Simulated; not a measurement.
**One crystal, many levels of theory: Te2Mo (layers cut from the bulk crystal)**

Aim: the gap of Te2Mo (layers cut from the bulk crystal) at several levels of theory on one structure, with the time that each takes.

Method: density functionals, hybrids and G0W0, plane waves, PAW.

**1. The structure**

The cell holds 9 atoms: 6 Te and 3 Mo. Its edges and angles: a = 3.438 Å, b = 3.438 Å, c = 57.100 Å, α = 90.0°, β = 90.0°, γ = 120.0°. It derives from Te2Mo. Regions: layer 1, 3 atoms (2 Te and 1 Mo); layer 2, 3 atoms (2 Te and 1 Mo); layer 3, 3 atoms (2 Te and 1 Mo). Vacuum lies along c.

The structure was relaxed with PBEsol-D3(BJ). At the settings of the band run the largest force is still 0.12 eV/Å. The runs that relaxed it are not among those shown. Spin-orbit coupling is left out unless a step names it. The Coulomb interaction is cut off across the vacuum.

The logs state that the PAW files were generated under PBE.

**2. PBEsol on the 6×6×1 mesh**

Levels along a band path and on the mesh show where this functional puts the band edges.

This step: DFT, PBEsol, plane waves, PAW; PAW set soft_1.

input.yaml

```yaml
crystal:
  lattice:
    - [3.4375629515, 0.0, 0.0]
    - [-1.7187814758, 2.9770168431, 0.0]
    - [0.0, 0.0, 57.1]
  atoms:
    - { symbol: Te, position: [0.3333333333, 0.6666666667, 0.3514616188] }
    - { symbol: Mo, position: [0.6666666667, 0.3333333333, 0.3832417998] }
    - { symbol: Te, position: [0.3333333333, 0.6666666667, 0.415090619] }
    - { symbol: Te, position: [0.6666666667, 0.3333333333, 0.4682266718] }
    - { symbol: Mo, position: [0.3333333333, 0.6666666667, 0.5] }
    - { symbol: Te, position: [0.6666666667, 0.3333333333, 0.5317733282] }
    - { symbol: Te, position: [0.3333333333, 0.6666666667, 0.584909381] }
    - { symbol: Mo, position: [0.6666666667, 0.3333333333, 0.6167582002] }
    - { symbol: Te, position: [0.3333333333, 0.6666666667, 0.6485383812] }
  periodic: [true, true, false]
kpoints:
  mp_grid: { grid: [6, 6, 1] }
  band_path:
    path:
      - [0, 0, 0]
      - [0.5, 0, 0]
      - [0.3333333333333, 0.3333333333333, 0]
      - [0, 0, 0]
    npoints: 10
hamiltonian:
  xc: pbesol
  pseudopotentials: { kind: paw, paw: { folder: soft_1 }, xc_functional: pbe }
scf:
  occupations: { method: fermi_dirac, width: 0.02 }
  n_extra_bands: 7
output:
  eigenvalues: true
  forces: true
  stress: true
  write_density: true
  write_potential: true
  elf: true
  volumetric_format: npy
```

Command:

```bash
dft run input.yaml --threads 2 --pin off --max-ram 73728MiB --backend cuda --events-out ev --progress --plain --runs-dir out --devices 1 --max-vram 13GiB
```

Numbers of over 12 decimals in the logs are rounded to 6 here.

The log of the run:

```text
scf.n_extra_bands = 7 over 69 filled bands (N_el = 138.0): the run solves 76 bands
GPUs: using 1 of 1 available (devices: 1).
Engine: dft, x86_64-unknown-linux-gnu
Pseudopotentials: kind: paw
Pseudopotential: Te, paw, valence charge 16, recommended cutoff 420 eV (normal), soft_1/Te.paw
Pseudopotential: Mo, paw, valence charge 14, recommended cutoff 420 eV (normal), soft_1/Mo.paw
Functional definition: PBEsol
  exchange = pbesol_x
  correlation = pbesol_c
device memory: the entry about to start is reckoned to put 4.8 GiB on a device that reports 53.8 GiB free (of which the cap on the GPU budget leaves the run 13.0 GiB)
GPU FFT provider: cuFFT
GPU libraries: cuBLAS 13.8.2, cuFFT 12.4.0, cuSOLVER 12.3.4
Crystal: 9 atoms, lattice volume = 584.343 Å³
Basis set: ecut = 420 eV, 11351 PW (Γ), exchange–correlation on 48×48×768 points (8 copies of the dense FFT grid, shifted against one another)
Bands: 76, of which v1, the nominal top of the filled ones, is band 69 counted from 1 (68 counted from 0)
Symmetry: 12 space group operations
Space group: P-6m2 (ITA 187), of the structure as read, at distance tolerance 8.4e-5 Å
k-points: 7 of 36 (time reversal used)
Non-local potential: Te, projectors of the file, l = 0: 2, l = 1: 2, l = 2: 2, l = 3: 1
Non-local potential: Mo, projectors of the file, l = 0: 3, l = 1: 2, l = 2: 2, l = 3: 1
PAW form: soft (Blöchl's): semilocal exchange-correlation on the pseudo side does not see the compensation charge
PAW frozen core: Te, regenerated for the run's functional, and the local potential with it (the file was generated under x = pbe(κ = 0.804, μ = 0.219515), c = pbe(β = 0.066725))
PAW frozen core: Mo, regenerated for the run's functional, and the local potential with it (the file was generated under x = pbe(κ = 0.804, μ = 0.219515), c = pbe(β = 0.066725))
PAW one-centre angular grid: Te, 590 points (default); XC on 64 Gauss nodes
PAW one-centre angular grid: Mo, 590 points (default); XC on 64 Gauss nodes
Initial density: superposition of atomic densities (neutral atoms: chi_scale 0, normalization atom)
Initial wavefunctions: pseudopotential atomic-orbital guess
GPU buffer pool allocated for 221184 grid points (all kernels)
GPU transforms: local potential and band sums: pruned to the plane-wave sphere, on 24×24×384
Functional: x = pbesol(κ = 0.804, μ = 0.123457), c = pbesol(β = 0.046)
SCF iter   1: F=—  HF=-56106.556179 eV  |F-HF|=—  |Δ(HF+E_count)|=         —  Δρ=3.00e-2  dr2=6.94e0  ethr=3.10e-3  ⟨swp⟩=12.4  Hψ=3266  notcnv=0
preconditioner: auto → Resta (q_TF=auto, 2.145 Å⁻¹)  ε∞=3.7  [insulator: Δε(μ)=0.679 eV  Ē_g=6.815 eV  σ=0.020 eV  W_gap=1.00  n_scr=80 (ndim 8)  ℏωp=11.3 eV  f_vac=0.634  D(μ)=0.00/eV (n_scr^D=0)  ε∞_Penn≈3.7  vacuum switching on, ρ_ref=3.4e-3 e/Å³]
SCF iter   2: F=—  HF=-56104.989770 eV  |F-HF|=—  |Δ(HF+E_count)|=    1.57e0  Δρ=1.26e-2  dr2=3.64e0  ethr=3.10e-3  ⟨swp⟩=3.7  Hψ=1117  notcnv=0  defer=10
SCF iter   3: F=—  HF=-56104.621591 eV  |F-HF|=—  |Δ(HF+E_count)|=   3.68e-1  Δρ=9.97e-3  dr2=8.29e-1  ethr=2.64e-3  ⟨swp⟩=3.1  Hψ=875  notcnv=0  defer=10
SCF iter   4: F=—  HF=-56104.492680 eV  |F-HF|=—  |Δ(HF+E_count)|=   1.29e-1  Δρ=3.22e-3  dr2=6.47e-2  ethr=6.01e-4  ⟨swp⟩=3.4  Hψ=1051  notcnv=0  defer=11
SCF iter   5: F=—  HF=-56104.486286 eV  |F-HF|=—  |Δ(HF+E_count)|=   6.39e-3  Δρ=1.54e-3  dr2=4.81e-2  ethr=4.69e-5  ⟨swp⟩=5.4  Hψ=1252  notcnv=0  defer=11
SCF iter   6: F=—  HF=-56104.481820 eV  |F-HF|=—  |Δ(HF+E_count)|=   4.47e-3  Δρ=6.01e-4  dr2=5.89e-3  ethr=3.49e-5  ⟨swp⟩=5.3  Hψ=899  notcnv=0  defer=11
SCF iter   7: F=—  HF=-56104.481059 eV  |F-HF|=—  |Δ(HF+E_count)|=   7.61e-4  Δρ=2.80e-4  dr2=7.47e-4  ethr=4.27e-6  ⟨swp⟩=3.6  Hψ=850  notcnv=0  defer=11
SCF iter   8: F=—  HF=-56104.480970 eV  |F-HF|=—  |Δ(HF+E_count)|=   9.00e-5  Δρ=1.40e-4  dr2=1.35e-3  ethr=5.41e-7  ⟨swp⟩=4.0  Hψ=1216  notcnv=0  defer=11
SCF iter   9: F=—  HF=-56104.481280 eV  |F-HF|=—  |Δ(HF+E_count)|=   3.11e-4  Δρ=8.02e-5  dr2=6.15e-5  ethr=5.41e-7  ⟨swp⟩=2.6  Hψ=694  notcnv=0  defer=11
SCF iter  10: F=—  HF=-56104.481704 eV  |F-HF|=—  |Δ(HF+E_count)|=   4.23e-4  Δρ=2.02e-5  dr2=8.55e-6  ethr=4.46e-8  ⟨swp⟩=3.4  Hψ=1037  notcnv=0  defer=11
SCF iter  11: F=—  HF=-56104.481704 eV  |F-HF|=—  |Δ(HF+E_count)|=   1.77e-7  Δρ=3.98e-6  dr2=2.77e-7  ethr=6.19e-9  ⟨swp⟩=3.3  Hψ=991  notcnv=0  defer=11
SCF iter  12: F=—  HF=-56104.481704 eV  |F-HF|=—  |Δ(HF+E_count)|=   1.38e-7  Δρ=3.49e-6  dr2=2.04e-7  ethr=7.25e-11  ⟨swp⟩=29.0  Hψ=6275  notcnv=0
SCF iter  13: F=—  HF=-56104.481704 eV  |F-HF|=—  |Δ(HF+E_count)|=   9.63e-9  Δρ=2.77e-6  dr2=1.41e-7  ethr=1.48e-10  ⟨swp⟩=2.0  Hψ=760  notcnv=0
SCF iter  14: F=-56104.481704 eV  HF=-56104.481704 eV  |F-HF|=1.27e-8  |Δ(HF+E_count)|=   8.86e-9  Δρ=9.96e-7  dr2=1.75e-8  ethr=7.25e-11  ⟨swp⟩=16.1  Hψ=5515  notcnv=0
SCF 1 converged in 14 iterations: F = -56104.481704 eV  dr2 = 1.75e-8
[...]
device memory: the entry about to start is reckoned to put 3.4 GiB on a device that reports 48.8 GiB free (of which the cap on the GPU budget leaves the run 13.0 GiB)
NSCF: frozen V_eff on 31 k-points
SCF converged after 14 iterations
Free energy (F): -56104.481704 eV
Harris-Foulkes:  -56104.481704 eV  (|F-HF|=1.27e-8)
Internal energy: -56104.481704 eV  (E = F + TS)
E sigma→0 (E₀):  -56104.481704 eV
Fermi energy:    -4.254211 eV
--- Per-component energies (eV) ---
  E_band       = -4089.250892
  E_kinetic    = 2316.150266
  E_local      = -1314108.542901  (includes V_loc(G=0)·N_el)
  E_nonlocal   = 868.536567
  E_hartree    = 655490.062448
  E_xc         = -1260.130031
  E_vxc        = -1276.325505  (∫ρ·V_xc dr)
  E_paw        = -37030.564559  (= ΣΔE_a)
  E_vpaw       = -2869.211176  (= ΣTr[D̂ρ^β])
  E_aug_tail   = 0.000664  (compensation charges beyond the density's cutoff)
  E_ewald      = 637617.129075
  E_core_change = 2.876767  (= ΣΔE_core)
  E_smearing   = -0.000000  (= −TS)
  E_closure    = 0.000000  (closes the sum)
  Σ components = -56104.481704   (vs F -56104.481704, Δ=0.00e0)
--- Forces (eV/Å), atoms counted from 1 ---
  atom   1  Te     0.00000000     0.00000000    -0.11980190
  atom   2  Mo    -0.00000000    -0.00000000    -0.08795254
  atom   3  Te     0.00000000     0.00000000    -0.04552290
  atom   4  Te    -0.00000000    -0.00000000     0.00855523
  atom   5  Mo     0.00000000     0.00000000     0.00000000
  atom   6  Te    -0.00000000    -0.00000000    -0.00855523
  atom   7  Te     0.00000000     0.00000000     0.04552290
  atom   8  Mo    -0.00000000    -0.00000000     0.08795254
  atom   9  Te     0.00000000     0.00000000     0.11980190
  max |Σ_I F_I| component: 6.48e-17 eV/Å
--- 2D stress c σ (N/m, compression-positive) ---
        7.261099      -0.000000       0.000000
        0.000000       7.261099       0.000000
        0.000000       0.000000       0.000000
  P = ½ c Tr σ = 7.2611 N/m
--- Band table (eV; the first three rows and the last of 7) ---
  k-point 0: bands = [... 65 lower, -5.6279, -5.6279, -4.5824, -4.5794, -1.6242 (-1.6242°), -1.6242 (-1.6242°), -1.5589, -1.5589, ... 3 higher]
  k-point 1: bands = [... 65 lower, -5.6721, -5.6693, -5.1183, -4.9525, -2.7732, -2.6978, -2.5614, -2.4578, ... 3 higher]
  k-point 2: bands = [... 65 lower, -5.8661, -5.4889, -5.3651, -5.2858, -3.5175, -3.3228, -3.1211, -3.0433, ... 3 higher]
  k-point 6: bands = [... 65 lower, -6.6084, -5.0924, -4.9463, -4.7786, -3.6851, -3.5521, -3.5513, -3.5388, ... 3 higher]
  ° read free of the cell's end (the report's vacuum.weakly_bound_levels)
```

Run time: 8 s. Hardware: 1 × NVIDIA H100 80GB HBM3 (shared by 6 runs) with 2 threads of AMD EPYC 7R13 (Zen 3), shared host; peak memory 1.2 GiB; 8.1 s of CPU time.

Numbers from this step:

| Property | Result |
| --- | --- |
| filled bands | 69 |
| gap | 0.5329 eV |
| valence top at | k = (0.033, 0.033, 0.000) |
| conduction bottom at | k = (0.200, 0.200, 0.000) |
| least direct gap | 1.093 eV |
| cell height | 57.10 Å |
| thickness between outer atoms | 16.96 Å |
| ionisation potential (top face) | 4.556 eV |
| electron affinity (top face) | 4.023 eV |

Over mesh and path the gap is 0.533 eV, from k = (0.033, 0.033, 0.000) to k = (0.200, 0.200, 0.000). The least direct gap found is 1.093 eV, at k = (0.333, 0.333, 0.000).

**3. PBEsol+SOC on the 6×6×1 mesh**

This run has two-component orbitals with spin-orbit coupling.

This step: DFT, PBEsol with spin-orbit coupling, plane waves, PAW; PAW set soft_1.

input.yaml, as its differences from that of step 2:

```diff
@@ -20,13 +20,17 @@
     path:
-      - [0, 0, 0]
-      - [0.5, 0, 0]
-      - [0.3333333333333, 0.3333333333333, 0]
-      - [0, 0, 0]
-    npoints: 10
+      - [0.0, 0.0, 0.0]
+      - [0.5, 0.0, 0.0]
+      - [0.3333333333, 0.3333333333, 0.0]
+      - [0.0333333333, 0.0333333333, 0.0]
+      - [0.2, 0.2, 0.0]
+    npoints: 1
 hamiltonian:
   xc: pbesol
-  pseudopotentials: { kind: paw, paw: { folder: soft_1 }, xc_functional: pbe }
+  pseudopotentials: { kind: paw_fr, paw: { folder: soft_1 }, xc_functional: pbe }
 scf:
   occupations: { method: fermi_dirac, width: 0.02 }
-  n_extra_bands: 7
+  n_extra_bands: 14
+magnetization:
+  noncollinear: true
+  spin_orbit: true
 output:
```

The log of the run:

```text
[...]
GPUs: using 1 of 1 available (devices: 1).
[...]
non-collinear run that drives no moment, with spin-orbit: no starting moment large enough to seed its density (crystal.atoms[].spin), no starting occupations that ask for one, no magnetisation constraint and no magnetic field, so the semilocal B_xc is pinned to zero
[...]
GPU FFT provider: cuFFT
GPU libraries: cuBLAS 13.8.2, cuFFT 12.4.0, cuSOLVER 12.3.4
Crystal: 9 atoms, lattice volume = 584.343 Å³
Basis set: ecut = 420 eV, 11351 PW (Γ), exchange–correlation on 48×48×768 points (8 copies of the dense FFT grid, shifted against one another)
Bands: 152, of which v1, the nominal top of the filled ones, is band 138 counted from 1 (137 counted from 0)
Symmetry: 12 space group operations + 12 with time reversal
[...]
k-points: 7 of 36 (time reversal used)
[...]
atom   7  Te     0.00000000     0.00000000     0.03399003
  atom   8  Mo    -0.00000000    -0.00000000     0.08835792
  atom   9  Te     0.00000000     0.00000000     0.13184619
  max |Σ_I F_I| component: 1.73e-17 eV/Å
--- 2D stress c σ (N/m, compression-positive) ---
        7.396150       0.000000       0.000000
        0.000000       7.396150       0.000000
        0.000000       0.000000       0.000000
  P = ½ c Tr σ = 7.3962 N/m
--- Band table (eV; the first three rows and the last of 7) ---
  k-point 0: bands = [... 134 lower, -4.5881, -4.5881, -4.5516, -4.5516, -1.9576 (-1.9575°), -1.9576 (-1.9575°), -1.8878 (-1.8878°), -1.8878 (-1.8878°), ... 10 higher]
  k-point 1: bands = [... 134 lower, -5.0794, -5.0794, -4.9391, -4.9391, -2.7959, -2.7959, -2.7221, -2.7221, ... 10 higher]
  k-point 2: bands = [... 134 lower, -5.3248, -5.3248, -5.2492, -5.2492, -3.4931, -3.4931, -3.3050, -3.3050, ... 10 higher]
  k-point 6: bands = [... 134 lower, -5.0254, -4.8275, -4.7481, -4.7069, -3.6889, -3.6772, -3.5581, -3.5577, ... 10 higher]
  ° read free of the cell's end (the report's vacuum.weakly_bound_levels)
[key lines of the parts left out:]
SCF converged after 13 iterations
Magnetization: |M| = 0.0000 μB,  M = (+0.0000, +0.0000, +0.0000) μB
Free energy (F): -56123.808519 eV
Fermi energy:    -4.232501 eV
```

The job ended after 9.8 s (1 × NVIDIA H100 80GB HBM3 (shared by 6 runs) with 2 threads; peak memory 1.8 GiB).

Numbers from this step:

```
gap                             : 0.5487 eV
valence top at                  : Γ
conduction bottom at            : k = (0.200, 0.200, 0.000)
least direct gap                : 1.018 eV
cell height                     : 57.10 Å
thickness between outer atoms   : 16.96 Å
ionisation potential (top face) : 4.551 eV
electron affinity (top face)    : 4.003 eV
```

Over mesh and listed points the gap is 0.549 eV, from k = Γ to k = (0.200, 0.200, 0.000). The least direct gap found is 1.018 eV, at k = (0.333, 0.333, 0.000). PBEsol+SOC against PBEsol: 0.549 − 0.533 = +0.016 eV. Mesh, set of files and cutoff are the same, but the valence top lies at another k point, so this need not be the shift of one pair of states. The spin-orbit run sees mesh and listed points alone, so its gap is an upper bound: the coupling can move an edge off these points, the more so as this crystal has no centre of inversion, and the change over the zone, its sign included where it is small, is not known. The program's warnings for this run: xc potential rough in thin density.

**4. HSE06 on the 6×6×1 mesh**

HSE06 mixes in a quarter of exact exchange at short range.

This step: DFT, HSE06, plane waves, PAW; PAW set soft_1.

input.yaml, as its differences from that of step 3:

```diff
@@ -27,17 +27,8 @@
 hamiltonian:
-  xc: pbesol
-  pseudopotentials: { kind: paw_fr, paw: { folder: soft_1 }, xc_functional: pbe }
+  xc: hse06
+  pseudopotentials: { kind: paw, paw: { folder: soft_1 } }
 scf:
-  occupations: { method: fermi_dirac, width: 0.02 }
-  n_extra_bands: 14
-magnetization:
-  noncollinear: true
-  spin_orbit: true
+  occupations: { method: fixed }
+  n_extra_bands: 7
 output:
   eigenvalues: true
-  forces: true
-  stress: true
-  write_density: true
-  write_potential: true
-  elf: true
-  volumetric_format: npy
```

The log of the run:

```text
[...]
GPUs: using 1 of 1 available (devices: 1).
[...]
davidson cushion auto → on  (no smearing: the cushion is to keep the highest requested band from converging to the state above it; pin scf.eigensolver.cushion to override)
[...]
GPU FFT provider: cuFFT
GPU libraries: cuBLAS 13.8.2, cuFFT 12.4.0, cuSOLVER 12.3.4
Crystal: 9 atoms, lattice volume = 584.343 Å³
Basis set: ecut = 420 eV, 11351 PW (Γ)
[...]
k-point 0: bands = [... 65 lower, -6.0069, -6.0069, -4.8577, -4.8056, -1.2841, -1.2841, -1.2133, -1.2133, ... 3 higher]
  k-point 1: bands = [... 65 lower, -6.0687, -6.0603, -5.4196, -5.2721, -2.4815, -2.4038, -2.2625, -2.1260, ... 3 higher]
  k-point 2: bands = [... 65 lower, -6.2731, -5.8845, -5.7491, -5.6568, -3.2807, -3.0700, -2.9043, -2.7724, ... 3 higher]
  k-point 6: bands = [... 65 lower, -7.1611, -5.3547, -5.1940, -5.0155, -3.4974, -3.3357, -3.3289, -3.3154, ... 3 higher]
  the weakly bound empty levels are not read free of the cell's end (exact_exchange)
[key lines of the parts left out:]
Free energy (F): -56783.048493 eV
Fermi energy:    -4.805573 eV
```

It took 80 s on 1 × NVIDIA H100 80GB HBM3 (shared by 6 runs) with 2 threads; peak memory 2.5 GiB.

Numbers from this step:

```yaml
gap: 0.9336 eV
valence_top_at: Γ
conduction_bottom_at: k = (0.200, 0.200, 0.000)
least_direct_gap: 1.518 eV
ionisation_potential_top_face: 4.805 eV
electron_affinity_top_face: 3.872 eV
exact_exchange_fraction: 0.25
```

Over mesh and listed points the gap is 0.934 eV, from k = Γ to k = (0.200, 0.200, 0.000). The least direct gap found is 1.518 eV, at k = (0.333, 0.333, 0.000). On the 6×6×1 mesh alone the same run gives 1.066 eV, so that mesh misses an edge of HSE06: 1.066 − 0.934 = +0.132 eV. HSE06 against PBEsol: 0.934 − 0.533 = +0.401 eV. Mesh, set of files and cutoff are the same, but the valence top lies at another k point, so this need not be the shift of one pair of states.

**5. G0W0@PBEsol, 6×6×1 mesh, 777 empty bands, screening to 70 eV, PAW set soft_1 files**

G0W0 replaces the xc potential by a self-energy built once from the orbitals of the start. Levels are corrected in the window of bands that the input names, at points of the mesh.

This step: G0W0 on PBEsol, plane waves, PAW; PAW set soft_1.

input.yaml, as its differences from that of step 4:

```diff
@@ -18,17 +18,13 @@
   mp_grid: { grid: [6, 6, 1] }
-  band_path:
-    path:
-      - [0.0, 0.0, 0.0]
-      - [0.5, 0.0, 0.0]
-      - [0.3333333333, 0.3333333333, 0.0]
-      - [0.0333333333, 0.0333333333, 0.0]
-      - [0.2, 0.2, 0.0]
-    npoints: 1
 hamiltonian:
-  xc: hse06
-  pseudopotentials: { kind: paw, paw: { folder: soft_1 } }
+  xc: pbesol
+  pseudopotentials: { kind: paw, paw: { folder: soft_1 }, xc_functional: pbe }
 scf:
   occupations: { method: fixed }
-  n_extra_bands: 7
-output:
-  eigenvalues: true
+  convergence: { dr2_threshold: 1.0e-10 }
+gw:
+  n_empty_bands: 777
+  ecut_chi: 70.0
+  qp_bands: [v3, c3]
+  qp_kpoints: band_edges
+  screening: { model: contour_deformation }
```

The log of the run:

```text
GPUs: using 1 of 1 available (devices: 1).
[...]
GPU FFT provider: cuFFT
GPU libraries: cuBLAS 13.8.2, cuFFT 12.4.0, cuSOLVER 12.3.4
Crystal: 9 atoms, lattice volume = 584.343 Å³
Basis set: ecut = 420 eV, 11351 PW (Γ)
Bands: 83, of which v1, the nominal top of the filled ones, is band 69 counted from 1 (68 counted from 0)
Symmetry: 12 space group operations
[...]
k-points: 7 of 36 (time reversal used)
[...]
1    68     -5.1182   -18.1278     0.7660   -17.5320  0.7329    -4.9485    -4.9480  root
[...]
6    69     -4.7785   -18.2486     0.2922   -18.2692  0.7164    -4.4674    -4.4658  root
     6    70     -3.6850   -12.9287    -3.4013   -16.7920  0.7424    -3.2178    -3.2230  root
     6    71     -3.5520   -15.3769    -3.8729   -19.8795  0.7137    -2.9092    -2.9223  root
     6    72     -3.5512   -15.3266    -3.8951   -19.8590  0.7070    -2.8993    -2.9140  root
[key lines of the parts left out:]
SCF converged after 16 iterations
Free energy (F): -56104.481677 eV
Fermi energy:    -4.579342 eV
```

Elapsed: 47 s, on 1 × NVIDIA H100 80GB HBM3 (shared by 6 runs) with 2 threads; peak memory 3.2 GiB.

This step gave:

```yaml
bands_summed: 846
plane_waves_in_the_screening_matrix: 803
g0w0_gap_over_the_corrected_points: 0.8970 eV
k_of_the_valence_top: 0, 0, 0
k_of_the_conduction_bottom: 0.1667, 0.1667, 0
starting_gap_on_the_mesh: 0.6738 eV
z_at_the_valence_top: 0.7335
z_at_the_conduction_bottom: 0.7357
least_direct_g0w0_gap_over_the_corrected_points: 1.243 eV
```

Over all 7 irreducible mesh points the G0W0 gap is 0.897 eV, from k = Γ to k = (0.167, 0.167, 0.000). The PBEsol gap of this run on the mesh is 0.674 eV. The two states that bound the G0W0 gap lie that far apart at the start, so the correction of the gap is 0.897 − 0.674 = +0.223 eV.

(Part 1 of 2 ends here.)

[Paths, hosts, dates, memory and timing lines, banners, echoed tables and standing remarks are left out of the program output.]

[Logs are printed without paths, hosts, clocks, repeated set-up lines and the standing remarks that a program may print on its own settings, such as how far it seeks lower states.]

[Runs of the session that timed out or met a known fault of the program may be left out.]

[Cells called generated may have been cut or substituted from an entry of the Crystallography Open Database or the Materials Project.]

[Hosts, paths, dates, database ids (printed as entryN), source tags and the programs' standing remarks are cut or masked in the printed files.]
